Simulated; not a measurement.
# BP (F-43m): P_i (6-fold void), q = −1

Wanted: the geometry of P_i (6-fold void) at charge −1 in BP (F-43m), and the states that it brings. We take a cell of 54 host atoms with 1 P put in.

Calculated with an electronic-structure code; plane-wave PAW DFT, r2SCAN and PBEsol; relaxation and single points of a defect supercell at fixed charge in a uniform background.

### Step 1. Set-up

The cell holds 55 atoms: 27 B and 28 P. Cell: a = 9.623 Å, b = 9.623 Å, c = 9.623 Å, α = 60.0°, β = 60.0°, γ = 60.0°. It derives from BP (space group F-43m). Nearest the centre at fractional (0.792, 0.125, 0.292): P55 at 0.00 Å, P38 at 1.88 Å, B3 at 1.88 Å, B45 at 1.88 Å, P50 at 1.88 Å, P20 at 1.88 Å, B39 at 1.88 Å, P52 at 2.95 Å. The cell carries charge −1.

Structure file:

```xyz
55
Lattice="0.0000 6.8048 6.8048 6.8048 0.0000 6.8048 6.8048 6.8048 0.0000" Properties=species:S:1:pos:R:3 pbc="T T T"
B     0.0000    0.0000    0.0000
P     3.4024    3.4024    3.4024
B     2.2683    2.2683    0.0000
P     5.6707    5.6707    3.4024
B     4.5365    4.5365    0.0000
P     7.9389    7.9389    3.4024
B     2.2683    0.0000    2.2683
P     5.6707    3.4024    5.6707
B     4.5365    2.2683    2.2683
P     7.9389    5.6707    5.6707
B     6.8048    4.5365    2.2683
P    10.2072    7.9389    5.6707
B     4.5365    0.0000    4.5365
P     7.9389    3.4024    7.9389
B     6.8048    2.2683    4.5365
P    10.2072    5.6707    7.9389
B     9.0731    4.5365    4.5365
P    12.4755    7.9389    7.9389
B     0.0000    2.2683    2.2683
P     3.4024    5.6707    5.6707
B     2.2683    4.5365    2.2683
P     5.6707    7.9389    5.6707
B     4.5365    6.8048    2.2683
P     7.9389   10.2072    5.6707
B     2.2683    2.2683    4.5365
P     5.6707    5.6707    7.9389
B     4.5365    4.5365    4.5365
P     7.9389    7.9389    7.9389
B     6.8048    6.8048    4.5365
P    10.2072   10.2072    7.9389
B     4.5365    2.2683    6.8048
P     7.9389    5.6707   10.2072
B     6.8048    4.5365    6.8048
P    10.2072    7.9389   10.2072
B     9.0731    6.8048    6.8048
P    12.4755   10.2072   10.2072
B     0.0000    4.5365    4.5365
P     3.4024    7.9389    7.9389
B     2.2683    6.8048    4.5365
P     5.6707   10.2072    7.9389
B     4.5365    9.0731    4.5365
P     7.9389   12.4755    7.9389
B     2.2683    4.5365    6.8048
P     5.6707    7.9389   10.2072
B     4.5365    6.8048    6.8048
P     7.9389   10.2072   10.2072
B     6.8048    9.0731    6.8048
P    10.2072   12.4755   10.2072
B     4.5365    4.5365    9.0731
P     7.9389    7.9389   12.4755
B     6.8048    6.8048    9.0731
P    10.2072   10.2072   12.4755
B     9.0731    9.0731    9.0731
P    12.4755   12.4755   12.4755
P     2.8353    7.3719    6.2377
```

Known beforehand: the electronic dielectric constant, 9.31, and the static one, 9.42, computed on the host (DFPT, PBEsol, on the r2SCAN cell), and a cell off the functional's own equilibrium shifts the ionic part.

The cell's shortest repeat is 9.6 Å.

### Step 2. Relaxation, r2SCAN

Each atom starts 0.05 Å or so off its site in a random direction: a symmetric start keeps its symmetry, and would miss off-centre moves and Jahn–Teller distortions. Forces are taken on a 2×2×2 shifted mesh. The cell holds 1 electron more than the neutral one, with a uniform background that keeps it neutral on the whole.

qm1.relax/input.yaml

```yaml
crystal:
  lattice:
    - [0.0, 2.26826757, 2.26826757]
    - [2.26826757, 0.0, 2.26826757]
    - [2.26826757, 2.26826757, 0.0]
  atoms:
    - { symbol: B, position: [0.0, 0.0, 0.0] }
    - { symbol: P, position: [0.75, 0.75, 0.75] }
  supercell: [3, 3, 3]
  defects:
    - { interstitial: { symbol: P, position: [0.791667, 0.125, 0.291667] } }
total_charge: -1
basis:
  ecutwfc: 500
  xc_grid: 2
hamiltonian:
  xc: r2scan
kpoints:
  mp_grid: { grid: [2, 2, 2], shift: [0.5, 0.5, 0.5] }
scf:
  occupations: { method: fixed }
  max_iter: 60
output:
  forces: true
  charged_corrections: { epsilon: 9.31, static_epsilon: 9.42 }
relax:
  f_tol: 0.02
  max_steps: 80
  random_displacement: { amplitude: 0.05, seed: 9549 }
checkpoint:
  write: "../qm1.relax.run"
  compress: false
  write_wavefunctions: true
  write_every: 100000
```

Run with:

```console
$ dft run input.yaml --threads 4 --pin off --max-ram 7536MiB --backend cpu --events-out ev --progress --plain --runs-dir out
```

Numbers of over 12 decimals in the logs are rounded to 6 here.

Output:

```text
[... repeated set-up lines and file paths are left out, and long positions are rounded to six places ...]
Engine: dft, aarch64-unknown-linux-gnu
Pseudopotentials: kind: paw
Pseudopotential: B, paw, valence charge 3, recommended cutoff 500 eV (meta_gga), B.paw
Pseudopotential: P, paw, valence charge 5, recommended cutoff 500 eV (meta_gga), P.paw
Functional definition: r2SCAN
  parameter k0 = 0.174
  parameter k1 = 0.065
  parameter a1 = 4.9479
  exchange = r2scan_x(k0 = k0, k1 = k1, a1 = a1)
  correlation = r2scan_c
Crystal: 55 atoms, lattice volume = 630.197 Å³
Basis set: ecut = 500 eV, 16049 PW (Γ), exchange–correlation on 144×144×144 points (8 copies of the dense FFT grid, shifted against one another)
Bands: 166, of which v1, the nominal top of the filled ones, is band 111 counted from 1 (110 counted from 0)
Symmetry: 1 space group operations
k-points: 4 of 8 (time reversal used)
Non-local potential: B, projectors of the file, l = 0: 2, l = 1: 2, l = 2: 1
Non-local potential: P, projectors of the file, l = 0: 2, l = 1: 2, l = 2: 2
PAW form: soft (Blöchl's): semilocal exchange-correlation on the pseudo side does not see the compensation charge
PAW frozen core: B, regenerated for the run's functional (the file was generated under x = pbe(κ = 0.804, μ = 0.219515), c = pbe(β = 0.066725))
PAW frozen core: P, regenerated for the run's functional (the file was generated under x = pbe(κ = 0.804, μ = 0.219515), c = pbe(β = 0.066725))
PAW one-centre angular grid: B, 302 points (default); XC on 160 Gauss nodes
PAW one-centre angular grid: P, 302 points (default); XC on 160 Gauss nodes
Initial density: superposition of atomic densities (neutral atoms scaled as one to the charged cell's electrons: chi_scale 0, normalization atom), corrected by the library's trained network
Initial wavefunctions: pseudopotential atomic-orbital guess
Functional: x = r2scan, c = r2scan; τ floored in thin density (d = 2e-4 eV/Å³)
SCF iter   1: F=—  HF=-25483.488956 eV  |F-HF|=—  |Δ(HF+E_count)|=         —  Δρ=7.31e-3  dr2=6.90e-1  dr2_τ=3.81e0  ethr=1.77e-3  ⟨swp⟩=6.0  Hψ=2490  notcnv=0  defer=211
preconditioner: auto → Resta (q_TF=auto, 2.293 Å⁻¹)  ε∞=4.7  [insulator: Δε(μ)=0.107 eV  Ē_g=11.531 eV  n_scr=136 (ndim 8)  ℏωp=22.0 eV  f_vac=0.000  ε∞_Penn≈4.7]
SCF iter   2: F=—  HF=-25484.362951 eV  |F-HF|=—  |Δ(HF+E_count)|=   8.74e-1  Δρ=4.31e-3  dr2=1.08e-1  dr2_τ=2.69e-3  ethr=3.11e-4  ⟨swp⟩=3.0  Hψ=1166  notcnv=0  defer=212
SCF iter   3: F=—  HF=-25484.343151 eV  |F-HF|=—  |Δ(HF+E_count)|=   1.98e-2  Δρ=1.14e-3  dr2=8.86e-3  dr2_τ=6.16e-4  ethr=4.88e-5  ⟨swp⟩=4.0  Hψ=1126  notcnv=0  defer=212
SCF iter   4: F=—  HF=-25484.342623 eV  |F-HF|=—  |Δ(HF+E_count)|=   5.28e-4  Δρ=2.34e-4  dr2=6.24e-4  dr2_τ=6.53e-5  ethr=3.99e-6  ⟨swp⟩=3.8  Hψ=1143  notcnv=0  defer=212
SCF iter   5: F=—  HF=-25484.342641 eV  |F-HF|=—  |Δ(HF+E_count)|=   1.86e-5  Δρ=8.95e-5  dr2=7.66e-5  dr2_τ=6.51e-6  ethr=2.81e-7  ⟨swp⟩=3.0  Hψ=810  notcnv=0  defer=212
SCF iter   6: F=-25484.342656 eV  HF=-25484.342656 eV  |F-HF|=9.24e-7  |Δ(HF+E_count)|=   1.42e-5  Δρ=2.31e-5  dr2=3.63e-6  dr2_τ=2.00e-7  ethr=4.50e-9  ⟨swp⟩=6.0  Hψ=2228  notcnv=0
SCF 1 converged in 6 iterations: F = -25484.342656 eV  dr2 = 3.63e-6
  greatest PAW one-centre occupation: 0.840 electrons in one spin orbital (limit 2), on the P atom at site 54 (counted from 0), in its partial waves of l = 0
relax step   1: F+E_penalty+E_count = -25484.34265649 eV  Δ(F+E_penalty+E_count) = +0.000e0 eV  max|allowed force component| = 9.521e0 eV/Å  Δτ_max = 0.0000 Å  (6 SCF iters, dr2 threshold 1.00e-5 eV, accepted)
[... the SCF cycles and remarks between the steps are left out from here to the last step ...]
relax step   2: F+E_penalty+E_count = -25487.91644741 eV  Δ(F+E_penalty+E_count) = -3.574e0 eV  max|allowed force component| = 4.146e0 eV/Å  Δτ_max = 0.1532 Å  (5 SCF iters, dr2 threshold 1.00e-4 eV, accepted)
relax step   3: F+E_penalty+E_count = -25489.05157158 eV  Δ(F+E_penalty+E_count) = -1.135e0 eV  max|allowed force component| = 1.261e0 eV/Å  Δτ_max = 0.2000 Å  (5 SCF iters, dr2 threshold 1.00e-4 eV, accepted)
relax step   4: F+E_penalty+E_count = -25489.57515151 eV  Δ(F+E_penalty+E_count) = -5.236e-1 eV  max|allowed force component| = 2.242e0 eV/Å  Δτ_max = 0.2000 Å  (5 SCF iters, dr2 threshold 1.00e-4 eV, accepted)
relax step   5: F+E_penalty+E_count = -25490.10296500 eV  Δ(F+E_penalty+E_count) = -5.278e-1 eV  max|allowed force component| = 1.918e0 eV/Å  Δτ_max = 0.1952 Å  (5 SCF iters, dr2 threshold 1.00e-4 eV, accepted)
relax step   6: F+E_penalty+E_count = -25490.27311221 eV  Δ(F+E_penalty+E_count) = -1.701e-1 eV  max|allowed force component| = 1.685e0 eV/Å  Δτ_max = 0.1495 Å  (5 SCF iters, dr2 threshold 1.00e-4 eV, accepted)
relax step   7: F+E_penalty+E_count = -25490.89205651 eV  Δ(F+E_penalty+E_count) = -6.189e-1 eV  max|allowed force component| = 8.302e-1 eV/Å  Δτ_max = 0.2000 Å  (6 SCF iters, dr2 threshold 1.00e-4 eV, accepted)
relax step   8: F+E_penalty+E_count = -25491.16697886 eV  Δ(F+E_penalty+E_count) = -2.749e-1 eV  max|allowed force component| = 4.067e-1 eV/Å  Δτ_max = 0.2000 Å  (5 SCF iters, dr2 threshold 1.00e-4 eV, accepted)
relax step   9: F+E_penalty+E_count = -25491.18264071 eV  Δ(F+E_penalty+E_count) = -1.566e-2 eV  max|allowed force component| = 4.077e-1 eV/Å  Δτ_max = 0.1170 Å  (4 SCF iters, dr2 threshold 3.97e-5 eV, accepted)
relax step  10: F+E_penalty+E_count = -25491.20632091 eV  Δ(F+E_penalty+E_count) = -2.368e-2 eV  max|allowed force component| = 1.231e-1 eV/Å  Δτ_max = 0.0546 Å  (4 SCF iters, dr2 threshold 3.99e-5 eV, accepted)
relax step  11: F+E_penalty+E_count = -25491.20847236 eV  Δ(F+E_penalty+E_count) = -2.151e-3 eV  max|allowed force component| = 2.807e-2 eV/Å  Δτ_max = 0.0093 Å  (4 SCF iters, dr2 threshold 1.38e-6 eV, accepted)
SCF iter   1: F=—  HF=-25491.208815 eV  |F-HF|=—  |Δ(HF+E_count)|=         —  Δρ=1.39e-4  dr2=1.04e-4  dr2_τ=5.50e-5  ethr=4.14e-7  ⟨swp⟩=5.0  Hψ=1349  notcnv=0  defer=212
SCF iter   2: F=—  HF=-25491.208836 eV  |F-HF|=—  |Δ(HF+E_count)|=   2.19e-5  Δρ=7.61e-5  dr2=2.53e-5  dr2_τ=2.81e-7  ethr=4.67e-8  ⟨swp⟩=3.0  Hψ=1140  notcnv=0  defer=211
SCF iter   3: F=—  HF=-25491.208606 eV  |F-HF|=—  |Δ(HF+E_count)|=   2.31e-4  Δρ=9.36e-6  dr2=3.59e-7  dr2_τ=2.57e-8  ethr=1.14e-8  ⟨swp⟩=2.0  Hψ=808  notcnv=0  defer=205
SCF iter   4: F=-25491.208606 eV  HF=-25491.208606 eV  |F-HF|=2.97e-9  |Δ(HF+E_count)|=   1.05e-7  Δρ=2.03e-6  dr2=2.23e-8  dr2_τ=1.06e-9  ethr=4.50e-11  ⟨swp⟩=5.0  Hψ=2038  notcnv=0
SCF 12 converged in 4 iterations: F = -25491.208606 eV  dr2 = 2.23e-8
relax step  12: F+E_penalty+E_count = -25491.20860566 eV  Δ(F+E_penalty+E_count) = -1.333e-4 eV  max|allowed force component| = 1.048e-2 eV/Å  Δτ_max = 0.0024 Å  (4 SCF iters, accepted)
NSCF: frozen V_eff on 4 k-points
the band table was solved once a step of the walk had ended and its energy, with any forces and stress, was formed, with the checks that follow a solve (3864 applications of the Hamiltonian). They found nothing against the state; [...]
iter 1 solved again at ethr=1.00e-11 eV; its pass at ethr=3.10e-3 eV (dr2=2.23e-8 eV) is discarded
SCF iter   1: F=—  HF=-25491.208606 eV  |F-HF|=—  |Δ(HF+E_count)|=         —  Δρ=2.03e-6  dr2=2.23e-8  dr2_τ=1.06e-9  ethr=1.00e-11  ⟨swp⟩=1.0  Hψ=1844  notcnv=0
SCF iter   2: F=-25491.208606 eV  HF=-25491.208606 eV  |F-HF|=3.67e-9  |Δ(HF+E_count)|=   5.07e-9  Δρ=1.22e-6  dr2=6.33e-9  dr2_τ=9.82e-11  ethr=1.00e-11  ⟨swp⟩=4.0  Hψ=1409  notcnv=0
SCF 13 converged in 2 iterations: F = -25491.208606 eV  dr2 = 6.33e-9
NSCF: frozen V_eff on 4 k-points
the band table was solved once a step of the walk had ended and its energy, with any forces and stress, was formed, with the checks that follow a solve (2409 applications of the Hamiltonian). They found nothing against the state; [...]
SCF converged after 2 iterations
Free energy (F): -25491.208606 eV
Harris-Foulkes:  -25491.208606 eV  (|F-HF|=3.67e-9)
Internal energy: -25491.208606 eV  (E = F + TS)
E sigma→0 (E₀):  -25491.208606 eV
Fermi energy:    10.396239 eV
--- Per-component energies (eV) ---
  E_band       = 595.394290
  E_kinetic    = 3407.864082
  E_local      = -1850.360834  (includes V_loc(G=0)·N_el)
  E_nonlocal   = 1234.588037
  E_hartree    = 490.152269
  E_xc         = -2541.151933
  E_vxc        = -3019.071342  (∫ρ·V_xc dr)
  E_paw        = -18285.634829  (= ΣΔE_a)
  E_vpaw       = -296.413278  (= ΣTr[D̂ρ^β])
  E_aug_tail   = -0.000028  (compensation charges beyond the density's cutoff)
  E_vtau       = 138.483116  (kinetic-family band-sum trace: ∫τ·v_τ [+ j·A + Jᵃ·Aᵃ] dr)
  E_ewald      = -7943.623854
  E_core_change = -3.041516  (= ΣΔE_core)
  E_smearing   = -0.000000  (= −TS)
  E_closure    = 0.000000  (closes the sum)
  E_deformation_potential = -16.644493  (in the stress; not in F)
  Σ components = -25491.208606   (vs F -25491.208606, Δ=0.00e0)
--- Forces (eV/Å), atoms counted from 1 ---
  atom   1  B     -0.00175515    -0.00234598    -0.00110052
  atom   2  P      0.01047789    -0.00139734     0.00440816
  atom   3  B     -0.00310298    -0.00032994    -0.00139694
  [... 16 atoms left out ...]
  atom  20  P      0.00267876     0.00664986    -0.00309972
  [... 1 atom left out ...]
  atom  22  P      0.00066200     0.00253284    -0.00083772
  [... 15 atoms left out ...]
  atom  38  P      0.00350739    -0.00041009    -0.00088232
  atom  39  B     -0.00216888    -0.00777631    -0.00327604
  [... 1 atom left out ...]
  atom  41  B     -0.00353460    -0.00227062     0.00134359
  [... 3 atoms left out ...]
  atom  45  B      0.00154255     0.00337504     0.00284311
  [... 4 atoms left out ...]
  atom  50  P      0.00476077     0.00083778     0.00747901
  [... 1 atom left out ...]
  atom  52  P      0.00161076     0.00037874     0.00082956
  [... 2 atoms left out ...]
  atom  55  P     -0.00711223     0.00122990     0.00044107
  max |Σ_I F_I| component: 1.28e-3 eV/Å
--- Charged-cell corrections in eV (Makov–Payne, q = -1.000 e, ε = 9.420) ---
  F (periodic)     = -25491.208606  (uncorrected; the corrections below are reported, never added to it)
  E_corr1          = +0.257485  (monopole, q²α_M/2εL)
  F Makov-Payne    = -25490.951121  (F + E_corr1; no measured alignment; for a localised charge, not one spread in a band: unchecked)
  no potential alignment in this run, which stands beside a crystal: run the host's input off dft write-host-input, and read the two finished runs by dft place-levels (neither reads a slab, a wire or a sheet, whose cell leaves a vacuum)
--- Band table (eV) ---
  k-point 0: bands = ["-6.9719", "-5.9919", "-5.5035", "-5.2075", [... 158 left out ...] "16.4932", "16.6965", "16.7640", "16.8677"]
  k-point 1: bands = ["-6.7187", "-6.1980", "-5.9063", "-5.5239", [... 158 left out ...] "15.9024", "15.9903", "16.0610", "16.1032"]
  [... further k-points left out ...]
--- Relaxed structure (12 steps of the walk, 12 accepted, 0 SCFs on fresh bases) ---
  F+E_penalty+E_count = -25491.20860566 eV   max|allowed force component| = 1.048e-2 eV/Å
  atoms:
    - { symbol: B, position: [-8.591606901574007e-5, -0.001687, 0.005170] }
    - { symbol: P, position: [0.242203, 0.252666, 0.251645] }
    - { symbol: B, position: [0.008066, -0.004626, 0.337399] }
    [... 16 atoms left out ...]
    - { symbol: P, position: [0.517050, 0.259539, 0.186451] }
    [... 1 atom left out ...]
    - { symbol: P, position: [0.585494, 0.248265, 0.587872] }
    [... 15 atoms left out ...]
    - { symbol: P, position: [0.925839, 0.249694, 0.254869] }
    - { symbol: B, position: [0.690090, -0.034086, 0.356608] }
    [... 1 atom left out ...]
    - { symbol: B, position: [0.669987, -0.002473, 0.671889] }
    [... 3 atoms left out ...]
    - { symbol: B, position: [0.678864, 0.334227, 0.348829] }
    [... 4 atoms left out ...]
    - { symbol: P, position: [0.931507, 0.899949, 0.256607] }
    [... 1 atom left out ...]
    - { symbol: P, position: [0.920828, 0.914363, 0.586500] }
    [... 2 atoms left out ...]
    - { symbol: P, position: [0.709372, 0.184841, 0.261403] }
```

Run time: 4.7 min. Hardware: 4 threads of Arm Neoverse V2, shared host; peak memory 3.1 GiB.

The steps of the relaxation:

```csv
step,energy less that of the first step (eV),largest force component (eV/Å)
1,0.0000,9.5210
2,-3.5738,4.1458
3,-4.7089,1.2610
4,-5.2325,2.2419
5,-5.7603,1.9178
6,-5.9305,1.6850
7,-6.5494,0.8302
8,-6.8243,0.4067
9,-6.8400,0.4077
10,-6.8637,0.1231
11,-6.8658,0.0281
12,-6.8659,0.0105
```

The atoms that moved most (Å, from the sites as typed, ahead of the random displacement, the mean shift of all atoms taken out):

```
atom      dx      dy      dz  length
 P20  -0.371  -0.880  -0.389   1.031
 P55   0.198  -0.762  -0.156   0.803
 B39  -0.077   0.322  -0.075   0.339
 B43  -0.078  -0.260   0.097   0.288
 B45   0.108   0.192   0.086   0.237
 B27   0.106  -0.129  -0.064   0.179
 P50  -0.073   0.150  -0.016   0.167
 P24  -0.074  -0.088   0.034   0.120
```

The largest force component ends at 0.0105 eV/Å, within the tolerance of 0.02 eV/Å. The energy fell by 6.87 eV, counted from the randomly displaced start.

Neighbours of P55 at the end:

```
atom  distance (Å)
 B45         1.844
 B39         1.898
 P20         1.987
 P38         2.421
 P50         2.501
 B43         2.613
 P42         2.737
  B3         2.766
```

Among the bonds that opened: P20–B45 1.96 to 3.17 Å.

Among the atoms that came to bonding distance: P20–P2 2.42 Å (from 3.21).

[end of part 1 of 3]

[Logs are printed without paths, hosts, clocks, repeated set-up lines and the standing remarks that a program may print on its own settings, such as how far it seeks lower states.]

[Hosts, paths, dates, database ids (printed as entryN), source tags and the programs' standing remarks are cut or masked in the printed files.]

[A defect's name tells the site on which it was built; relaxed atoms can leave that site.]

[For some hosts the program warned that the k-mesh of the response run may be too coarse for force constants and the static dielectric constant; such warnings are not shown here.]
